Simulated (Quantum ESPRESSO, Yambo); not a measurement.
# Excitons of CdTe (F-43m) on ever denser meshes, part 3 of 4

How far does the k mesh set the exciton binding of CdTe (F-43m)?

Quantum ESPRESSO 7.5 and Yambo 5.3.0; PBE and many-body steps on it, plane waves. Known limits of the many-body steps: not at the basis limit; no spin-orbit coupling; coarse k mesh; bindings not settled in the k mesh.

So far. Step 8 (Triplet (no exchange term)): The lowest triplet lies at 1.433 eV; without spin-orbit coupling triplets are dark, so no spectrum is read. Step 9 (Empty states on the mesh, 6×6×6 mesh, 37 bands): On this mesh the gap is 0.770 eV.

### 11. k mesh (6×6×6)

This step: Bethe-Salpeter equation on PBE with a scissors shift, plane waves, norm-conserving pseudopotentials.

File bse6.in:

```
optics
bss
bse
em1s
dipoles
rim_cut
RandQpts= 1000000
RandGvec= 1 RL
Chimod= "HARTREE"
BSKmod= "SEX"
BSEmod= "resonant"
BSSmod= "d"
BSENGexx= 20 Ry
BSENGBlk= 4 Ry
% BSEQptR
 1 | 1 |
%
% BSEBands
 20 | 23 |
%
% BEnRange
 0 | 4 | eV
%
% BDmRange
 0.1 | 0.1 | eV
%
BEnSteps= 81
% BLongDir
 1 | 0 | 0 |
%
% BndsRnXs
 14 | 37 |
%
NGsBlkXs= 4 Ry
% LongDrXs
 1 | 1 | 1 |
%
% KfnQP_E
 0.762 | 1.0 | 1.0 |
%
WRbsWF
FFTGvecs= 42 Ry
```

Command:

```console
$ OMP_NUM_THREADS=1 mpirun -n 4 yambo -F bse6.in -J bse6 -C bse6 > bse6.log
```

What it wrote:

```text
 Yambo, version 5.3.0

 [02] CORE Variables Setup
 =========================

  [... cell, symmetries and grids as in the set-up ...]

  [02.05] Energies & Occupations
  ==============================

  [X] === General ===
  [X] Electronic Temperature                        :  0.000000  0.000000 [eV K]
  [X] Bosonic    Temperature                        :  0.000000  0.000000 [eV K]
  [X] Finite Temperature mode                       : no
  [X] El. density                                   :  0.64683E+24 [cm-3]
  [X] Fermi Level                                   :  8.269562 [eV]

  [X] === Gaps and Widths ===
  [X] Conduction Band Min                           :  0.770494 [eV]
  [X] Valence Band Max                              :  0.000000 [eV]
  [X] Filled Bands                                  :  22
  [X] Empty Bands                                   :   23   37
  [X] Direct Gap                                    :  0.770494 [eV]
  [X] Direct Gap localized at k                     :  1
  [X] Indirect Gap                                  :  0.770494 [eV]
  [X] Indirect Gap between kpts                     :  1  1
  [X] Last valence band width                       :  2.116175 [eV]
  [X] 1st conduction band width                     :  2.948733 [eV]

 [03] Transferred momenta grid and indexing
 ==========================================

 [BZ sampling] Q-grid is User defined and/or read from the database

 IBZ Q-points                                      :  16
 BZ  Q-points                                      :  216

 K/Q-points units:
 rlu = crystal or reduced units; cc = cartesian coordinates; iku = interal k-units

 Q [ 1]         [rlu]:  0.000000  0.000000  0.000000
 Q [ 2]         [rlu]: -0.71869E-18 -0.71869E-18  0.16667
[...]
Global Gauge                                     : length
  X matrix size                                    :   65
  X band range                                     :   14   37
  X e/h energy range                               : -1.000000 -1.000000 [eV]
  X Time ordering                                  : T
  X Hxc Kernel                                     : HARTREE
  X Drude frequency                                :  0.000000  0.000000
  X poles                                          :  100.0000 [o/o]
  RL vectors in the sum                            :  2109
  [r,Vnl] included                                 : yes
  Field direction                                  :  0.577350E-5  0.577350E-5  0.577350E-5
  BZ energy Double Grid                            : no
  BZ energy DbGd points                            : 0
  BZ Q point size factor                           : -1.000000
  X Optical Averaged directions                    : none

 [08] Bethe Salpeter Equation driver
 ===================================

  [08.01] Bethe Salpeter Equation @q1
  ===================================

   [08.01.01] Transition pre-analysis @q1
   ======================================

   [08.01.02] Transition Groups build-up @q1
   =========================================

   [BSK] Transition groups (total):   32
   [BSK] Size (resonant):   648
   [BSK]         (total):   648
   [BSK] N. of matrices :  1

   [08.01.03] Loading Dipoles @q1
   ==============================

   [08.01.04] Independent Particles properties @q1
   ===============================================

   ==========================================================

   [BSE] Exchange components :   725
   [BSE] Correlation components :   65  283

    [08.01.05.01] Screened interaction header I/O
    =============================================

    [08.01.05.02] Main kernel loop
    ==============================

    [08.01.05.03] Wave-Function Phases
    ==================================

    [BSE] WF phases found       :  65.88542 [o/o]

   [08.01.06] BSE solver(s) @q1
   ============================

   [08.01.07] Diago Solver @q1
   ===========================

 [11] Game Over & Game summary
```

Numbers from this step:

```
transitions in the window                                      : 648
direct gap of the transition levels                            : 1.532 eV
lowest state                                                   : 1.418 eV
first strong exciton (over a fiftieth of the strongest listed) : 1.418 eV
binding of the lowest state below the direct gap               : 0.1141 eV
Coulomb term of one mesh cell                                  : 0.1334 eV
```

The binding is 0.86 times the screened Coulomb term of one mesh cell (0.13 eV), so it is not shown settled.

The lowest state lies at 1.418 eV, 0.114 eV under the direct gap.

Field along x; broadening 0.1 eV; transition window only. Limits: finite bands, cutoff and mesh; no spin-orbit coupling; exciton not shown settled in the k mesh. Table of ε₂ by photon energy; read off at these points:

```tsv
photon energy (eV)	BSE	no electron-hole interaction
0.00	0.178	0.137
0.10	0.199	0.152
0.20	0.224	0.170
0.30	0.257	0.191
0.45	0.322	0.234
0.55	0.384	0.272
0.65	0.468	0.323
0.75	0.589	0.392
0.85	0.773	0.491
0.95	1.07	0.640
1.10	2.08	1.06
1.20	3.87	1.67
1.30	9.06	3.04
1.40	20.9	6.89
1.50	13.2	17.0
1.60	5.30	12.9
1.75	2.17	3.48
1.85	1.55	1.95
1.95	1.30	1.33
2.05	1.24	1.06
2.15	1.33	0.948
2.25	1.61	0.950
2.40	2.76	1.16
2.50	5.02	1.54
2.60	11.8	2.39
2.70	20.1	4.66
2.80	10.3	11.1
2.90	6.48	11.2
3.05	11.2	4.85
3.15	19.8	5.88
3.25	10.7	12.0
3.35	5.48	15.1
3.45	4.30	7.60
3.55	5.96	4.48
3.65	9.43	4.72
3.70	7.91	6.09
3.80	4.46	9.04
3.90	3.39	5.92
4.00	4.02	3.45
```

### 12. Triplet (no exchange term)

bse7.in, as its differences from bse6.in of step 11:

```diff
@@ -12,3 +12,3 @@
 BSSmod= "d"
-BSENGexx= 20 Ry
+BSENGexx= 1 RL
 BSENGBlk= 4 Ry
```

Command:

```console
$ OMP_NUM_THREADS=1 mpirun -n 4 yambo -F bse7.in -J bse7,bse6_W -C bse7 > bse7.log
```

What it wrote:

```text
 Yambo, version 5.3.0

 [02] CORE Variables Setup
 =========================

  [... cell, symmetries and grids as in the set-up ...]

  [02.05] Energies & Occupations
  ==============================

  [X] === General ===
  [X] Electronic Temperature                        :  0.000000  0.000000 [eV K]
  [X] Bosonic    Temperature                        :  0.000000  0.000000 [eV K]
  [X] Finite Temperature mode                       : no
  [X] El. density                                   :  0.64683E+24 [cm-3]
[...]
[06] Dipoles
 ============

  [06.01] Setup: observables and procedures
  =========================================

  [WARNING] [r,Vnl^pseudo] included in position and velocity dipoles.

  [WARNING] In case H contains other non local terms, these are neglected

 [07] Static Dielectric Matrix
 =============================

    [08.01.05.02] Main kernel loop
    ==============================

    [08.01.05.03] Wave-Function Phases
    ==================================

    [BSE] WF phases found       :  65.88542 [o/o]

   [08.01.06] BSE solver(s) @q1
   ============================

   [08.01.07] Diago Solver @q1
   ===========================

 [11] Game Over & Game summary
```

The lowest triplet lies at 1.414 eV; without spin-orbit coupling triplets are dark, so no spectrum is read.

### 13. Empty states on the mesh, 8×8×8 mesh, 37 bands

This step: Quantum ESPRESSO 7.5; DFT, PBE, plane waves, norm-conserving pseudopotentials.

File pw.in:

```
&control
  calculation = 'nscf'
  prefix = 'x'
  outdir = 'o'
  pseudo_dir = 'pseudo'
/
&system
  ibrav = 0
  nat = 2
  ntyp = 2
  ecutwfc = 94.0
  nbnd = 37
  force_symmorphic = .true.
/
&electrons
  conv_thr = 1e-9
  electron_maxstep = 80
  diago_full_acc = .true.
  diago_thr_init = 5e-6
/
ATOMIC_SPECIES
  Cd 112.41 Cd.upf
  Te 127.6 Te.upf
CELL_PARAMETERS angstrom
  0.0000000000 3.2400000000 3.2400000000
  3.2400000000 0.0000000000 3.2400000000
  3.2400000000 3.2400000000 0.0000000000
ATOMIC_POSITIONS crystal
  Cd 0.0000000000 0.0000000000 0.0000000000
  Te 0.2500000000 0.2500000000 0.2500000000
K_POINTS automatic
  8 8 8 0 0 0
```

Command:

```console
$ OMP_NUM_THREADS=1 mpirun -n 4 pw.x -nk 4 -in pw.in > pw.out
```

What it wrote:

```text
[banner, memory and clock lines left out]
Program PWSCF v.7.5 starts

     Atomic positions and unit cell read from directory:
     o/x.save/

     Message from routine setup:
     using ibrav=0 with symmetry is DISCOURAGED, use correct ibrav instead

     G-vector sticks info

     bravais-lattice index     =            0
     lattice parameter (alat)  =       8.6588  a.u.
     unit-cell volume          =     459.0517 (a.u.)^3
     number of atoms/cell      =            2
     number of atomic types    =            2
     number of electrons       =        44.00
[...]
21.8624  26.1233  26.1233  27.3021  27.3561

          k = 0.1768 0.1768-0.1768 (  7075 PWs)   bands (ev):

  -150.4559-100.4824-100.4824-100.4824 -93.9054 -54.9602 -54.9602 -54.9602
[...]
0.1875   0.2484   0.2484   5.5482   7.8419   7.8419  10.2628  13.4402
    13.4402  13.6394  16.5615  16.7696  16.7696  19.1607  21.4491  21.4491
    23.8590  23.8590  23.9008  24.4772  27.5736

          k = 0.2652 0.2652-0.2652 (  7081 PWs)   bands (ev):

     [... further k-points ...]

     highest occupied, lowest unoccupied level (ev):     8.2696    9.0401

     XML data file, pseudopotentials, collected wavefunctions
```

Run time: 13 s. Hardware: 4 MPI ranks; peak memory 0.33 GiB.

Numbers from this step:

* gap: 0.7705 eV
* k of the valence top: 0, 0, 0
* k of the conduction bottom: 0, 0, 0
* least direct gap: 0.7705 eV
* k points computed: 29
* lowest point of the top converged band, above the valence top: 16.06 eV

On this mesh the gap is 0.770 eV.

### 14. Conversion and set-up

This step: Yambo 5.3.0; conversion and set-up on PBE, plane waves, norm-conserving pseudopotentials.

Command:

```console
$ (cd o/x.save; p2y > p2y.log; mv SAVE ../..); yambo > setup.log
```

What it wrote:

```text
 Yambo, version 5.3.0

 [02] CORE Variables Setup
 =========================

  [02.01] Unit cells
  ==================

  Cell kind             :  FCC
  Atoms in the cell     :  Cd  Te
  number of Cd atoms    :  1
  number of Te atoms    :  1

  List of atomic masses
  Mass of Cd    :  112.4100
  Mass of Te    :  127.6000

  List of atomic coordinates    : [cc]
  Cd1       :  0.000000  0.000000  0.000000  order 1
  Te1       :  3.061356  3.061356  3.061356  order 2

  Alat factors          :  6.122713  6.122713  6.122713 [a.u.]
  Direct lattice volume :  459.0517 [a.u.]
[...]
Q [ 1]         [rlu]:  0.000000  0.000000  0.000000
 Q [ 2]         [rlu]: -0.35654E-17 -0.35654E-17  0.12500
 Q [ 3]         [rlu]: -0.71308E-17 -0.71308E-17  0.25000
[...]
Q [ 8]         [rlu]: -0.34178E-16  0.12500      0.37500
 Q [ 9]         [rlu]:  0.70048E-18  0.12500      0.50000
 Q [10]         [rlu]:  0.68355E-16  0.12500     -0.37500
     [... 17 further rows ...]
 Q [28]         [rlu]:  0.125000 -0.500000 -0.375000
 Q [29]         [rlu]:  0.250000 -0.500000 -0.250000

  [03.01] X indexes
  =================

   [03.01.01] Sigma indexes
   ========================

 [06] Game Over & Game summary
```

### 15. k mesh (8×8×8)

This step: Bethe-Salpeter equation on PBE with a scissors shift, plane waves, norm-conserving pseudopotentials.

bse9.in, as its differences from bse7.in of step 12:

```diff
@@ -12,3 +12,3 @@
 BSSmod= "d"
-BSENGexx= 1 RL
+BSENGexx= 20 Ry
 BSENGBlk= 4 Ry
```

Command:

```console
$ OMP_NUM_THREADS=1 mpirun -n 4 yambo -F bse9.in -J bse9 -C bse9 > bse9.log
```

What it wrote:

```text
 Yambo, version 5.3.0

 [02] CORE Variables Setup
 =========================

  [... cell, symmetries and grids as in the set-up ...]

  [02.05] Energies & Occupations
  ==============================

  [X] === General ===
  [X] Electronic Temperature                        :  0.000000  0.000000 [eV K]
  [X] Bosonic    Temperature                        :  0.000000  0.000000 [eV K]
  [X] Finite Temperature mode                       : no
  [X] El. density                                   :  0.64683E+24 [cm-3]
[...]
[08.01.04] Independent Particles properties @q1
   ===============================================

   ==========================================================

   [BSE] Exchange components :   725
   [BSE] Correlation components :    65   385

    [08.01.05.01] Screened interaction header I/O
    =============================================

    [08.01.05.02] Main kernel loop
    ==============================

    [08.01.05.03] Wave-Function Phases
    ==================================

    [BSE] WF phases found       :  75.75431 [o/o]

   [08.01.06] BSE solver(s) @q1
   ============================

   [08.01.07] Diago Solver @q1
   ===========================

 [11] Game Over & Game summary
```

Numbers from this step:

- transitions in the window: 1536
- direct gap of the transition levels: 1.532 eV
- lowest state: 1.420 eV
- first strong exciton (over a fiftieth of the strongest listed): 1.420 eV
- binding of the lowest state below the direct gap: 0.1126 eV
- Coulomb term of one mesh cell: 0.1303 eV

The binding is 0.86 times the screened Coulomb term of one mesh cell (0.13 eV), so it is not shown settled.

The lowest state lies at 1.420 eV, 0.113 eV under the direct gap.

### 16. Triplet (no exchange term)

bse10.in, as its differences from bse9.in of step 15:

```diff
@@ -12,3 +12,3 @@
 BSSmod= "d"
-BSENGexx= 20 Ry
+BSENGexx= 1 RL
 BSENGBlk= 4 Ry
```

Command:

```console
$ OMP_NUM_THREADS=1 mpirun -n 4 yambo -F bse10.in -J bse10,bse9_W -C bse10 > bse10.log
```

What it wrote:

```text
 Yambo, version 5.3.0

 [02] CORE Variables Setup
 =========================

  [... cell, symmetries and grids as in the set-up ...]

  [02.05] Energies & Occupations
  ==============================

  [X] === General ===
  [X] Electronic Temperature                        :  0.000000  0.000000 [eV K]
  [X] Bosonic    Temperature                        :  0.000000  0.000000 [eV K]
  [X] Finite Temperature mode                       : no
  [X] El. density                                   :  0.64683E+24 [cm-3]
[...]
[06] Dipoles
 ============

  [06.01] Setup: observables and procedures
  =========================================

  [WARNING] [r,Vnl^pseudo] included in position and velocity dipoles.

  [WARNING] In case H contains other non local terms, these are neglected

 [07] Static Dielectric Matrix
 =============================

    [08.01.05.02] Main kernel loop
    ==============================

    [08.01.05.03] Wave-Function Phases
    ==================================

    [BSE] WF phases found       :  75.75431 [o/o]

   [08.01.06] BSE solver(s) @q1
   ============================

   [08.01.07] Diago Solver @q1
   ===========================

 [11] Game Over & Game summary
```

The lowest triplet lies at 1.418 eV; without spin-orbit coupling triplets are dark, so no spectrum is read.

### 17. Empty states on the mesh, 10×10×10 mesh, 37 bands

This step: Quantum ESPRESSO 7.5; DFT, PBE, plane waves, norm-conserving pseudopotentials.

pw.in, as its differences from that of step 13:

```diff
@@ -31,2 +31,2 @@
 K_POINTS automatic
-  8 8 8 0 0 0
+  10 10 10 0 0 0
```

Command:

```console
$ OMP_NUM_THREADS=1 mpirun -n 4 pw.x -nk 4 -in pw.in > pw.out
```

What it wrote:

```text
[banner, memory and clock lines left out]
Program PWSCF v.7.5 starts

     Atomic positions and unit cell read from directory:
     o/x.save/

     Message from routine setup:
     using ibrav=0 with symmetry is DISCOURAGED, use correct ibrav instead

     G-vector sticks info

     bravais-lattice index     =            0
     lattice parameter (alat)  =       8.6588  a.u.
     unit-cell volume          =     459.0517 (a.u.)^3
     number of atoms/cell      =            2
     number of atomic types    =            2
     number of electrons       =        44.00
[...]
21.5287  26.5098  26.5098  27.3269  27.8959

          k = 0.1414 0.1414-0.1414 (  7087 PWs)   bands (ev):

  -150.4559-100.4824-100.4824-100.4824 -93.9054 -54.9602 -54.9602 -54.9602
[...]
0.1117   0.2477   0.2477   6.1307   7.9630   7.9630  10.2223  13.2055
    13.3254  13.3254  16.7128  16.7341  16.7341  18.3886  20.6828  20.6828
    23.0560  24.7831  24.7831  25.5284  27.4751

          k = 0.2121 0.2121-0.2121 (  7078 PWs)   bands (ev):

     [... further k-points ...]

     highest occupied, lowest unoccupied level (ev):     8.2696    9.0401

     XML data file, pseudopotentials, collected wavefunctions
```

Wall time 19 s (4 MPI ranks); peak memory 0.33 GiB.

Numbers from this step:

* gap: 0.7705 eV
* k of the valence top: 0, 0, 0
* k of the conduction bottom: 0, 0, 0
* least direct gap: 0.7705 eV
* k points computed: 47
* lowest point of the top converged band, above the valence top: 16.06 eV

On this mesh the gap is 0.770 eV.

### 18. Conversion and set-up

This step: Yambo 5.3.0; conversion and set-up on PBE, plane waves, norm-conserving pseudopotentials.

Command:

```console
$ (cd o/x.save; p2y > p2y.log; mv SAVE ../..); yambo > setup.log
```

What it wrote:

```text
 Yambo, version 5.3.0

 [02] CORE Variables Setup
 =========================

  [02.01] Unit cells
  ==================

  Cell kind             :  FCC
  Atoms in the cell     :  Cd  Te
  number of Cd atoms    :  1
  number of Te atoms    :  1

  List of atomic masses
  Mass of Cd    :  112.4100
  Mass of Te    :  127.6000

  List of atomic coordinates    : [cc]
  Cd1       :  0.000000  0.000000  0.000000  order 1
  Te1       :  3.061356  3.061356  3.061356  order 2

  Alat factors          :  6.122713  6.122713  6.122713 [a.u.]
  Direct lattice volume :  459.0517 [a.u.]
[...]
Q [ 1]         [rlu]:  0.000000  0.000000  0.000000
 Q [ 2]         [rlu]: -0.26042E-17 -0.26042E-17  0.10000
 Q [ 3]         [rlu]: -0.59173E-17 -0.59173E-17  0.20000
[...]
Q [ 8]         [rlu]: -0.29587E-17  0.10000      0.20000
 Q [ 9]         [rlu]: -0.59173E-17  0.10000      0.30000
 Q [10]         [rlu]: -0.65721E-17  0.10000      0.40000
     [... 35 further rows ...]
 Q [46]         [rlu]:  0.200000  0.400000 -0.300000
 Q [47]         [rlu]:  0.200000 -0.500000 -0.300000

  [03.01] X indexes
  =================

   [03.01.01] Sigma indexes
   ========================

 [06] Game Over & Game summary
```

(Part 3 of 4 ends here.)

[Paths, hosts, dates, memory and timing lines, banners, echoed tables and standing remarks are left out of the program output.]

[Logs are printed without paths, hosts, clocks, repeated set-up lines and the standing remarks that a program may print on its own settings, such as how far it seeks lower states.]

[Runs of the session that timed out or met a known fault of the program may be left out.]

[Hosts, paths, dates, database ids (printed as entryN), source tags and the programs' standing remarks are cut or masked in the printed files.]
